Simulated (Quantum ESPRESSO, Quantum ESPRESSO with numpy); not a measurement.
# BAs: band edges against volume, part 3 of 3

How do the gap and the masses of BAs follow its volume? The cell was relaxed beforehand at this level; its volume lies 2.0 % over that of the starting entry.

Quantum ESPRESSO 7.5; DFT PBE, scalar-relativistic, plane waves, PseudoDojo norm-conserving pseudopotentials, table sr-pbe-0.4.1-standard.

So far, gap (eV): step 4 (band edges, V/V0 = 1) 1.21; step 10 (cell volume -4.0 %) 1.17; step 12 (cell volume +4.0 %) 1.25; step 14 (cell volume -6.0 %) 1.15; step 16 (cell volume +6.0 %) 1.27.

**18. Band edges, V/V0 = 0.91**

File bands.in:

```
&control
  verbosity = 'high'
   calculation = 'bands'
   prefix = 'x'
   outdir = './tmp'
   pseudo_dir = './pseudo'
/
&system
  nbnd = 17
   ibrav = 0
   nat = 2
   ntyp = 2
   ecutwfc = 84.0
   occupations = 'smearing'
   smearing = 'gaussian'
   degauss = 0.001
/
&electrons
  diago_full_acc = .true.
  diago_thr_init = 1.0d-9
   conv_thr = 1.0d-10
   mixing_beta = 0.7
   electron_maxstep = 100
/
ATOMIC_SPECIES
 B      10.8100  B.upf
 As     74.9216  As.upf
CELL_PARAMETERS angstrom
     0.000000000    2.329976056    2.329976056
     2.329976056    0.000000000    2.329976056
     2.329976056    2.329976056    0.000000000
ATOMIC_POSITIONS crystal
 B      0.000000000   0.000000000   0.000000000
 As     0.750000000   0.750000000   0.750000000
K_POINTS crystal
 106
   0.000000000  0.402435037  0.402435037 1
   0.000000000  0.417268125  0.417268125 1
   0.014833088  0.402435037  0.417268125 1
   0.014833088  0.417268125  0.402435037 1
   0.010488577  0.412923614  0.423412192 1
  -0.010488577  0.412923614  0.402435037 1
   0.010488577  0.423412192  0.412923614 1
  -0.010488577  0.402435037  0.412923614 1
      [... 98 more points cut here ...]
```

Started as:

```bash
$ OMP_NUM_THREADS=1 mpirun -n 4 pw.x -nk 4 -in bands.in > bands.out
```

The program printed:

```text
[banner, memory and clock lines left out]
Program PWSCF v.7.5

     Atomic positions and unit cell read from directory:
     ./tmp/x.save/

     Message from routine setup:
     using ibrav=0 with symmetry is DISCOURAGED, use correct ibrav instead

     G-vector sticks info

     bravais-lattice index     =            0
     lattice parameter (alat)  =       6.2268  a.u.
     unit-cell volume          =     170.7187 (a.u.)^3
     number of atoms/cell      =            2
     number of atomic types    =            2
     number of electrons       =        18.00
[...]
k = 0.5901 0.0000-0.0000 (  2229 PWs)   bands (ev):

   -23.4588 -23.4332 -23.4327 -23.4327 -23.4180   0.2586   4.6527   8.3618
[...]
32.2578

          k = 0.5691 0.0210 0.0000 (  2221 PWs)   bands (ev):

[...]
32.5201

          k = 0.5691 0.0000 0.0210 (  2221 PWs)   bands (ev):

[...]
32.5201

     [... levels at further points cut ...]
          k = 0.0091-0.0091-0.0091 (  2229 PWs)   bands (ev):

   -23.4525 -23.4525 -23.4525 -23.4254 -23.4254  -3.5077  12.5555  12.5806
    12.5806  15.9878  15.9878  15.9911  18.2554  22.5919  26.0393  26.0393
    27.3566

     XML data file, pseudopotentials, collected wavefunctions
```

Run time: 9.4 s. Hardware: 4 MPI ranks of AMD EPYC 7B13 (Zen 3), shared host; peak memory 0.18 GiB; 37 s of CPU time.

Principal masses from central differences at 0.008 and 0.03 1/Å; none where several bands meet, where no mass tensor could be fitted or where the gap at the point is too small for a parabola; 0.04 and 0.08 1/Å away from Γ, extrapolated to zero step, since the plane-wave count jumps with k. Band extrema:

```csv
band,point,k1,k2,k3,valleys in the zone,degeneracy,E - E_VBM (eV),direct gap there (eV),m1 (m_e),m2 (m_e),m3 (m_e),DOS mass of one valley (m_e),conductivity mass (m_e),non-parabolicity (1/eV)
conduction,Γ-X 0.80,0,0.4024,0.4024,6,1,1.119,5.28,0.211,0.211,1.11,0.367,0.289,-
valence,Γ,0,0,0,1,3,0,3.393,-,-,-,-,-,-
```

The gap is 1.119 eV, -96 meV against the first member of the series.

**19. Cell, V/V0 = 0.88**

The cell differs from the one that the last finished run ended in (a 3.295 → 3.258 Å, b 3.295 → 3.258 Å, c 3.295 → 3.258 Å).

File scf.in:

```
&control
   calculation = 'scf'
   prefix = 'x'
   outdir = './tmp'
   pseudo_dir = './pseudo'
   tprnfor = .true.
   tstress = .true.
/
&system
   ibrav = 0
   nat = 2
   ntyp = 2
   ecutwfc = 84.0
   occupations = 'smearing'
   smearing = 'gaussian'
   degauss = 0.001
/
&electrons
   conv_thr = 1.0d-10
   mixing_beta = 0.7
   electron_maxstep = 100
/
ATOMIC_SPECIES
 B      10.8100  B.upf
 As     74.9216  As.upf
CELL_PARAMETERS angstrom
     0.000000000    2.304085290    2.304085290
     2.304085290    0.000000000    2.304085290
     2.304085290    2.304085290    0.000000000
ATOMIC_POSITIONS crystal
 B      0.000000000   0.000000000   0.000000000
 As     0.750000000   0.750000000   0.750000000
K_POINTS automatic
 8 8 8 0 0 0
```

Started as:

```bash
$ OMP_NUM_THREADS=1 mpirun -n 4 pw.x -nk 4 -in scf.in > scf.out
```

The program printed:

```text
[banner, memory and clock lines left out]
Program PWSCF v.7.5

     Message from routine setup:
     using ibrav=0 with symmetry is DISCOURAGED, use correct ibrav instead

     G-vector sticks info

     bravais-lattice index     =            0
     lattice parameter (alat)  =       6.1576  a.u.
     unit-cell volume          =     165.0906 (a.u.)^3
     number of atoms/cell      =            2
     number of atomic types    =            2
[...]
Total force =     0.000000     Total SCF correction =     0.000000

     Computing stress (Cartesian axis) and pressure

          total   stress  (Ry/bohr**3)                   (kbar)     P=      218.25
   0.00148363  -0.00000000  -0.00000000          218.25       -0.00       -0.00
   0.00000000   0.00148363  -0.00000000            0.00      218.25       -0.00
  -0.00000000   0.00000000   0.00148363           -0.00        0.00      218.25

     XML data file, charge density, pseudopotentials, collected wavefunctions
[key lines of the parts left out:]
!    total energy              =    -218.00412050 Ry
the Fermi energy is    13.5669 ev
convergence has been achieved in   8 iterations
```

Run time: 3.8 s. Hardware: 4 MPI ranks; peak memory 0.18 GiB.

The pressure is 21.82 GPa.

The run ends at a pressure of 21.82 GPa.

**20. Band edges, V/V0 = 0.88**

File bands.in:

```
&control
  verbosity = 'high'
   calculation = 'bands'
   prefix = 'x'
   outdir = './tmp'
   pseudo_dir = './pseudo'
/
&system
  nbnd = 17
   ibrav = 0
   nat = 2
   ntyp = 2
   ecutwfc = 84.0
   occupations = 'smearing'
   smearing = 'gaussian'
   degauss = 0.001
/
&electrons
  diago_full_acc = .true.
  diago_thr_init = 1.0d-9
   conv_thr = 1.0d-10
   mixing_beta = 0.7
   electron_maxstep = 100
/
ATOMIC_SPECIES
 B      10.8100  B.upf
 As     74.9216  As.upf
CELL_PARAMETERS angstrom
     0.000000000    2.304085290    2.304085290
     2.304085290    0.000000000    2.304085290
     2.304085290    2.304085290    0.000000000
ATOMIC_POSITIONS crystal
 B      0.000000000   0.000000000   0.000000000
 As     0.750000000   0.750000000   0.750000000
K_POINTS crystal
 106
   0.000000000  0.404292147  0.404292147 1
   0.000000000  0.418960410  0.418960410 1
   0.014668263  0.404292147  0.418960410 1
   0.014668263  0.418960410  0.404292147 1
   0.010372028  0.414664175  0.425036203 1
  -0.010372028  0.414664175  0.404292147 1
   0.010372028  0.425036203  0.414664175 1
  -0.010372028  0.404292147  0.414664175 1
      [... 98 more points cut here ...]
```

Started as:

```bash
$ OMP_NUM_THREADS=1 mpirun -n 4 pw.x -nk 4 -in bands.in > bands.out
```

The program printed:

```text
[banner, memory and clock lines left out]
Program PWSCF v.7.5

     Atomic positions and unit cell read from directory:
     ./tmp/x.save/

     Message from routine setup:
     using ibrav=0 with symmetry is DISCOURAGED, use correct ibrav instead

     G-vector sticks info

     bravais-lattice index     =            0
     lattice parameter (alat)  =       6.1576  a.u.
     unit-cell volume          =     165.0906 (a.u.)^3
     number of atoms/cell      =            2
     number of atomic types    =            2
     number of electrons       =        18.00
[...]
k = 0.5925 0.0000-0.0000 (  2156 PWs)   bands (ev):

   -22.9378 -22.9085 -22.9080 -22.9080 -22.8910   0.6754   5.0631   8.7984
[...]
33.1775

          k = 0.5718 0.0207-0.0000 (  2141 PWs)   bands (ev):

[...]
33.4432

          k = 0.5718 0.0000 0.0207 (  2141 PWs)   bands (ev):

[...]
33.4432

     [... levels at further points cut ...]
          k = 0.0090-0.0090-0.0090 (  2109 PWs)   bands (ev):

   -22.9306 -22.9306 -22.9306 -22.8995 -22.8995  -3.2506  13.1430  13.1678
    13.1678  16.6242  16.6242  16.6280  19.2880  23.3668  26.7822  26.7822
    28.0815

     XML data file, pseudopotentials, collected wavefunctions
```

Run time: 8.5 s. Hardware: 4 MPI ranks; peak memory 0.18 GiB; 33 s of CPU time.

Principal masses from central differences at 0.008 and 0.03 1/Å; none where several bands meet, where no mass tensor could be fitted or where the gap at the point is too small for a parabola; 0.04 and 0.08 1/Å away from Γ, extrapolated to zero step, since the plane-wave count jumps with k. Band extrema:

```csv
band,point,k1,k2,k3,valleys in the zone,degeneracy,E - E_VBM (eV),direct gap there (eV),m1 (m_e),m2 (m_e),m3 (m_e),DOS mass of one valley (m_e),conductivity mass (m_e),non-parabolicity (1/eV)
conduction,Γ-X 0.81,0,0.4043,0.4043,6,1,1.083,5.394,0.21,0.21,1.11,0.366,0.288,-
valence,Γ,0,0,0,1,3,0,3.442,-,-,-,-,-,-
```

The gap is 1.083 eV, -132 meV against the first member of the series.

**21. The series**

This step: DFT PBE, scalar-relativistic, plane waves, PseudoDojo norm-conserving pseudopotentials, table sr-pbe-0.4.1-standard (Quantum ESPRESSO with numpy post-processing).

Volume imposed; symmetry fixes shape and sites; hole masses are thermal values and scatter by a few per cent. Series, by row:

```csv
V/V0,strain of the first free axis,strain of the second free axis,pressure (GPa),volume (Å³/atom),gap (eV),VBM,CBM,electron conductivity mass (m_e),hole conductivity mass (m_e)
0.88,-,-,21.82,12.23,1.083,Γ,Γ-X 0.81,0.288,0.314
0.91,-,-,15.05,12.65,1.119,Γ,Γ-X 0.80,0.289,0.313
0.94,-,-,9.25,13.07,1.153,Γ,Γ-X 0.80,0.291,0.312
0.96,-,-,5.86,13.34,1.174,Γ,Γ-X 0.80,0.292,0.319
0.98,-,-,2.79,13.62,1.195,Γ,Γ-X 0.80,0.294,0.321
1,-,-,0.02,13.9,1.215,Γ,Γ-X 0.80,0.295,0.325
1.02,-,-,-2.48,14.18,1.234,Γ,Γ-X 0.79,0.297,0.327
1.04,-,-,-4.73,14.46,1.252,Γ,Γ-X 0.79,0.298,0.331
1.06,-,-,-6.77,14.73,1.269,Γ,Γ-X 0.79,0.3,0.334
```

**22. Summary of results**

```yaml
v_v0_0p88: gap 1.083 eV, electron conductivity mass 0.288 mₑ, pressure 21.8 GPa
v_v0_0p91: gap 1.119 eV, electron conductivity mass 0.289 mₑ, pressure 15.1 GPa
v_v0_0p94: gap 1.153 eV, electron conductivity mass 0.291 mₑ, pressure 9.2 GPa
v_v0_0p96: gap 1.174 eV, electron conductivity mass 0.292 mₑ, pressure 5.9 GPa
v_v0_0p98: gap 1.195 eV, electron conductivity mass 0.294 mₑ, pressure 2.8 GPa
v_v0_1: gap 1.215 eV, electron conductivity mass 0.295 mₑ, pressure 0.0 GPa
v_v0_1p02: gap 1.234 eV, electron conductivity mass 0.297 mₑ, pressure -2.5 GPa
v_v0_1p04: gap 1.252 eV, electron conductivity mass 0.298 mₑ, pressure -4.7 GPa
v_v0_1p06: gap 1.269 eV, electron conductivity mass 0.3 mₑ, pressure -6.8 GPa
```

What this shows: A parabola through the 5 volumes nearest rest with the conduction minimum at Γ–X gives dE_g/dlnV = 0.96 eV at V/V0 = 1, and the pressures give a bulk modulus of 132 GPa there, so the gap moves by -7 meV/GPa. The structure type is kept, and no dislocations or phase changes relieve the strain. Masses in the series are curvatures where the edge is a single band and thermal averages where it is degenerate or crowded, so they are not all alike in kind. Semilocal functionals usually give gaps that are too small, and light masses that are too light along with them. Spin–orbit coupling is left out, which can shift and split bands of the heavier elements.

[Launcher and loader lines and one remark on files are left out of these logs.]

[Logs are printed without paths, hosts, clocks, repeated set-up lines and the standing remarks that a program may print on its own settings, such as how far it seeks lower states.]

[Hosts, paths, dates, database ids (printed as entryN), source tags and the programs' standing remarks are cut or masked in the printed files.]
